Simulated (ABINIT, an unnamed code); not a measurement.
**CsLiMoO4 (F-43m): changed settings of a GW run in ABINIT**

Aim: change inputs of a GW run on CsLiMoO4 (F-43m) and see what moves.

Main program and level: ABINIT 10.8.3; LDA and many-body steps on it, plane waves.

### Step 1. Set-up

Symmetry: F-43m, No. 216, cubic system. Conventional cell: a = 8.392 Å, b = 8.392 Å, c = 8.392 Å, α = 90.00°, β = 90.00°, γ = 90.00°. Nearest to Cs lie 12 O at 3.49 Å. Nearest to Li lie 4 O at 1.87 Å. Nearest to Mo lie 4 O at 1.76 Å. O has 1 Mo at 1.76 Å and 1 Li at 1.87 Å and 3 Cs at 3.49 Å nearest. Farther neighbours and most contacts between anions are not listed.

The cell and positions are those that the Materials Project relaxed with its own functionals (PBE, PBE+U or r2SCAN), kept fixed. Spin-orbit coupling is left out unless a step names it.

### Step 2. Screening, 2×2×2 mesh, 122 bands, screening to 114.3 eV

This step: ABINIT 10.8.3; RPA screening on LDA, plane waves, norm-conserving pseudopotentials.

The RPA dielectric matrix is built and inverted for each q.

File run.abi:

```
acell 3*1.0 Angstrom
rprim 
  0.000000000000 4.196030970000 4.196030970000
  4.196030970000 -0.000000000000 4.196030970000
  4.196030970000 4.196030970000 0.000000000000
ntypat 4
znucl 55 3 42 8
natom 7
typat 1 2 3 4 4 4 4
xred 
  0.750000000000 0.750000000000 0.750000000000
  0.500000000000 0.500000000000 0.500000000000
  0.250000000000 0.250000000000 0.250000000000
  0.886367480000 0.371210840000 0.371210840000
  0.371210840000 0.371210840000 0.886367480000
  0.371210840000 0.886367480000 0.371210840000
  0.371210840000 0.371210840000 0.371210840000
pp_dirpath "pseudos"
pseudos "Cs.upf, Li.upf, Mo.upf, O.upf"
ecut 36
ngkpt 2 2 2
nshiftk 1
shiftk 0 0 0
kptopt 1
chksymbreak 0
istwfk *1
occopt 1
irdwfk 1
optdriver 3
nband 122
ecuteps 4.2
inclvkb 2
awtr 1
symchi 1
indata_prefix "in"
outdata_prefix "out"
tmpdata_prefix "tmp"
```

On the command line:

```bash
$ OMP_NUM_THREADS=1 mpirun -n 4 abinit run.abi > log
```

The log of the run:

```text
.Version 10.8.3 of ABINIT. v10.8.2 released Aug 2026.

 Symmetries : space group F-4 3 m (#216); Bravais cF (face-center cubic)
[... echo of the input left out ...]
== DATASET  1 ==================================================================
-   mpi_nproc: 4, omp_nthreads: 1 (-1 if OMP is not activated)

--- !DatasetInfo
iteration_state: {dtset: 1, }
dimensions: {natom: 7, nkpt: 3, mband: 122, nsppol: 1, nspinor: 1, nspden: 1, mpw: 10326, }
cutoff_energies: {ecut:  36.0, pawecutdg:  -1.0, }
electrons: {nelect:   5.00000000E+01, charge:   0.00000000E+00, occopt:   1.00000000E+00, tsmear:   1.00000000E-02, }

 SCREENING: Calculation of the susceptibility and dielectric matrices

 Based on a program developped by R.W. Godby, V. Olevano, G. Onida, and L. Reining.
 Incorporated in ABINIT by V. Olevano, G.-M. Rignanese, and M. Torrent.
.Using double precision arithmetic ; gwpc =  8

[... cell and pseudopotentials left out ...]
--------------------------------------------------------------------------------

 ==== K-mesh for the wavefunctions ====
 Number of points in the irreducible wedge :     3
[... list of points left out ...]
 Together with 24 symmetry operations and time-reversal symmetry
 yields     8 points in the full Brillouin Zone.

 ==== Q-mesh for the screening function ====
 Number of points in the irreducible wedge :     3
[... list of points left out ...]
 Together with 24 symmetry operations and time-reversal symmetry
 yields     8 points in the full Brillouin Zone.

 setmesh: FFT mesh size selected  =    45x   45x   45
          total number of points  =        91125

 vcoul_init : cutoff-mode = AUXILIARY_FUNCTION
 q-points for optical limit:   1
     1)      0.000010    0.000020    0.000030

- screening: taking advantage of time-reversal symmetry
- Maximum band index for partially occupied states nbvw = 25
- Remaining bands to be divided among processors   nbcw = 97
- Number of bands treated by each node ~24

 Number of electrons calculated from density =   50.0000; Expected =   50.0000
 average of density, n =  0.050145
 r_s =    1.6823
 omega_plasma =   21.6008 [eV]

 calculating chi0 at frequencies [eV] :
  1    0.000000E+00    0.000000E+00
  2    0.000000E+00    2.160077E+01

--------------------------------------------------------------------------------
  q-point number  1        q = ( 0.000000, 0.000000, 0.000000) [r.l.u.]
--------------------------------------------------------------------------------
[... chi0 elements left out ...]
 For q-point:  0.000010 0.000020 0.000030
  dielectric constant =   2.4829
  dielectric constant without local fields =   3.3158

  Average fulfillment of the sum rule on Im[epsilon] for q-point    1 :     51.01  [%]
[... wings left out ...]
  q-point number  2        q = ( 0.500000, 0.000000, 0.000000) [r.l.u.]
--------------------------------------------------------------------------------
[... chi0 elements left out ...]
  Average fulfillment of the sum rule on Im[epsilon] for q-point    2 :     58.21  [%]

 [... 1 further q-points ...]
```

Elapsed: 34 s, on 4 MPI ranks of Arm Neoverse V1, shared host; peak memory 1.8 GiB.

Numbers from this step:

* ε∞ with local fields, on this mesh, along the program's q direction: 2.483
* the same without local fields: 3.316
* plasma frequency: 21.60 eV
* plane waves in the screening matrix: 411

Local fields lower ε∞ by 25 %. On a Γ-centred mesh this coarse the value itself is usually too large, while a short band sum pulls it down.

### Step 3. Base

The self-energy is evaluated for the states that the input lists, and the levels follow from it, in one-shot runs by the linearised quasiparticle equation.

This step: G0W0 on LDA, plane waves, norm-conserving pseudopotentials.

Edit run.abi of step 2 so:

```diff
@@ -28,8 +28,19 @@
 irdwfk 1
-optdriver 3
+optdriver 4
 nband 122
+gwcalctyp 0
+ecutsigx 36
+symsigma 1
+nkptgw 3
+kptgw 
+  0.5000000000 0.0000000000 0.0000000000
+  0.5000000000 0.5000000000 0.0000000000
+  0.0000000000 0.0000000000 0.0000000000
+bdgw 
+  23 27
+  24 27
+  23 28
 ecuteps 4.2
-inclvkb 2
-awtr 1
-symchi 1
+irdscr 1
+ppmodel 1
 indata_prefix "in"
```

The log of the run:

```text
.Version 10.8.3 of ABINIT. v10.8.2 released Aug 2026.

 Symmetries : space group F-4 3 m (#216); Bravais cF (face-center cubic)
[... echo of the input left out ...]
== DATASET  1 ==================================================================
-   mpi_nproc: 4, omp_nthreads: 1 (-1 if OMP is not activated)

--- !DatasetInfo
iteration_state: {dtset: 1, }
dimensions: {natom: 7, nkpt: 3, mband: 122, nsppol: 1, nspinor: 1, nspden: 1, mpw: 10326, }
cutoff_energies: {ecut:  36.0, pawecutdg:  -1.0, }
electrons: {nelect:   5.00000000E+01, charge:   0.00000000E+00, occopt:   1.00000000E+00, tsmear:   1.00000000E-02, }

 SIGMA: Calculation of the GW corrections

 Based on a program developped by R.W. Godby, V. Olevano, G. Onida, and L. Reining.
 Incorporated in ABINIT by V. Olevano, G.-M. Rignanese, and M. Torrent.
.Using double precision arithmetic ; gwpc =  8

[... cell and pseudopotentials left out ...]
--------------------------------------------------------------------------------

 ==== K-mesh for the wavefunctions ====
 Number of points in the irreducible wedge :     3
[... list of points left out ...]
 Together with 24 symmetry operations and time-reversal symmetry
 yields     8 points in the full Brillouin Zone.

 ==== Q-mesh for screening function ====
 Number of points in the irreducible wedge :     3
[... list of points left out ...]
 Together with 24 symmetry operations and time-reversal symmetry
 yields     8 points in the full Brillouin Zone.

 vcoul_init : cutoff-mode = AUXILIARY_FUNCTION
 q-points for optical limit:   1
     1)      0.000010    0.000020    0.000030
 setmesh: FFT mesh size selected  =    64x   64x   64
          total number of points  =       262144

 Number of electrons calculated from density =   50.0000; Expected =   50.0000
 average of density, n =  0.050145
 r_s =    1.6823
 omega_plasma =   21.6008 [eV]

 === KS Band Gaps ===
  >>>> For spin  1
   Minimum direct gap =   4.4927 [eV], located at k-point      :   0.0000  0.0000  0.0000
   Fundamental gap    =   4.4330 [eV], Top of valence bands at :   0.5000  0.0000  0.0000
                                       Bottom of conduction at :   0.5000  0.5000  0.0000
 SIGMA fundamental parameters:
 PLASMON POLE MODEL  1
 number of plane-waves for SigmaX                10177
 number of plane-waves for SigmaC and W            411
 number of plane-waves for wavefunctions         10177
 number of bands                                   122
 number of independent spin polarizations            1
 number of spinorial components                      1
 number of k-points in IBZ                           3
 number of q-points in IBZ                           3
 number of symmetry operations                      24
 number of k-points in BZ                            8
 number of q-points in BZ                            8
 number of frequencies for dSigma/dE                 9
 frequency step for dSigma/dE [eV]                0.25
 number of omega for Sigma on real axis              0
 max omega for Sigma on real axis  [eV]           0.00
 zcut for avoiding poles [eV]                     0.10

 EPSILON^-1 parameters (SCR file):
 dimension of the eps^-1 matrix on file            411
 dimension of the eps^-1 matrix used               411
 number of plane-waves for wavefunctions         10177
 number of bands                                   122
 number of q-points in IBZ                           3
 number of frequencies                               2
 number of real frequencies                          1
 number of imag frequencies                          1

 matrix elements of self-energy operator (all in [eV])

 Perturbative Calculation

--- !SelfEnergy_ee
iteration_state: {dtset: 1, }
kpoint     : [   0.500,    0.000,    0.000, ]
spin       : 1
KS_gap     :    4.811
QP_gap     :    7.979
Delta_QP_KS:    3.168
data: !SigmaeeData |
     Band     E0 <VxcDFT>   SigX SigC(E0)      Z dSigC/dE  Sig(E)    E-E0       E
       23  -0.533 -18.332 -23.077   4.117   0.776  -0.288 -18.820  -0.488  -1.020
       24  -0.533 -18.332 -23.077   4.117   0.776  -0.288 -18.820  -0.488  -1.020
       25  -0.050 -19.196 -23.868   4.151   0.775  -0.291 -19.599  -0.404  -0.454
       26   4.761 -19.233 -13.701  -2.113   0.809  -0.237 -16.469   2.764   7.525
       27   4.761 -19.233 -13.701  -2.113   0.809  -0.237 -16.469   2.764   7.525

--- !SelfEnergy_ee
iteration_state: {dtset: 1, }
kpoint     : [   0.500,    0.500,    0.000, ]
spin       : 1
KS_gap     :    4.791
QP_gap     :    7.848
Delta_QP_KS:    3.058
data: !SigmaeeData |
     Band     E0 <VxcDFT>   SigX SigC(E0)      Z dSigC/dE  Sig(E)    E-E0       E
       24  -0.408 -18.609 -23.316   4.112   0.777  -0.288 -19.072  -0.462  -0.870
[...]
--- !SelfEnergy_ee
iteration_state: {dtset: 1, }
kpoint     : [   0.000,    0.000,    0.000, ]
spin       : 1
KS_gap     :    4.493
QP_gap     :    6.162
Delta_QP_KS:    1.669
data: !SigmaeeData |
     Band     E0 <VxcDFT>   SigX SigC(E0)      Z dSigC/dE  Sig(E)    E-E0       E
[...]
26   4.438  -6.987  -2.967  -2.585   0.881  -0.134  -5.722   1.265   5.703
       27   4.580 -18.723 -13.157  -2.206   0.812  -0.232 -15.995   2.728   7.308
       28   4.580 -18.723 -13.157  -2.206   0.812  -0.232 -15.995   2.728   7.308

 New Fermi energy :        9.636512E-02 Ha ,    2.622228E+00 eV

 === QP Band Gaps ===
  >>>> For spin  1
   Minimum direct gap =   6.1615 [eV], located at k-point      :   0.0000  0.0000  0.0000
   Fundamental gap    =   6.1562 [eV], Top of valence bands at :   0.5000  0.0000  0.0000
                                       Bottom of conduction at :   0.0000  0.0000  0.0000

== END DATASET(S) ==============================================================
================================================================================

 -outvars: echo values of variables after computation  --------
           etotal      0.0000000000E+00
            nband         122
             nkpt           3
          spgroup         216
 [... the other variables as echoed above ...]

 Calculation completed.
```

Run time: 21 s. Hardware: 4 MPI ranks; peak memory 1.3 GiB; 85 s of CPU time.

This step gave:

| Quantity | Value |
| --- | --- |
| G0W0 gap on the points computed | 6.157 eV |
| starting gap on the mesh | 4.433 eV |
| k of the valence top | 0.5, 0, 0 |
| k of the conduction bottom | 0, 0, 0 |
| Z at the valence top | 0.775 |
| Z at the conduction bottom | 0.881 |
| least direct G0W0 gap on the computed points | 6.162 eV |

The gap on the mesh goes from 4.43 eV to 6.16 eV, a correction of +1.72 eV.

(Part 1 of 2 ends here.)

[Paths, hosts, dates, memory and timing lines, banners, echoed tables and standing remarks are left out of the program output.]

[Logs are printed without paths, hosts, clocks, repeated set-up lines and the standing remarks that a program may print on its own settings, such as how far it seeks lower states.]

[Runs of the session that timed out or met a known fault of the program may be left out.]

[Hosts, paths, dates, database ids (printed as entryN), source tags and the programs' standing remarks are cut or masked in the printed files.]

[G0W0 gaps are taken among the corrected bands and points alone; a level outside them can change the order at an edge.]

[Where the unnamed code stands beside ABINIT at settings called matched, ABINIT's density can come from a denser mesh and the files from another edition; pairs whose starting gaps differed by over 0.03 eV were left out, so agreement reads better than it is.]
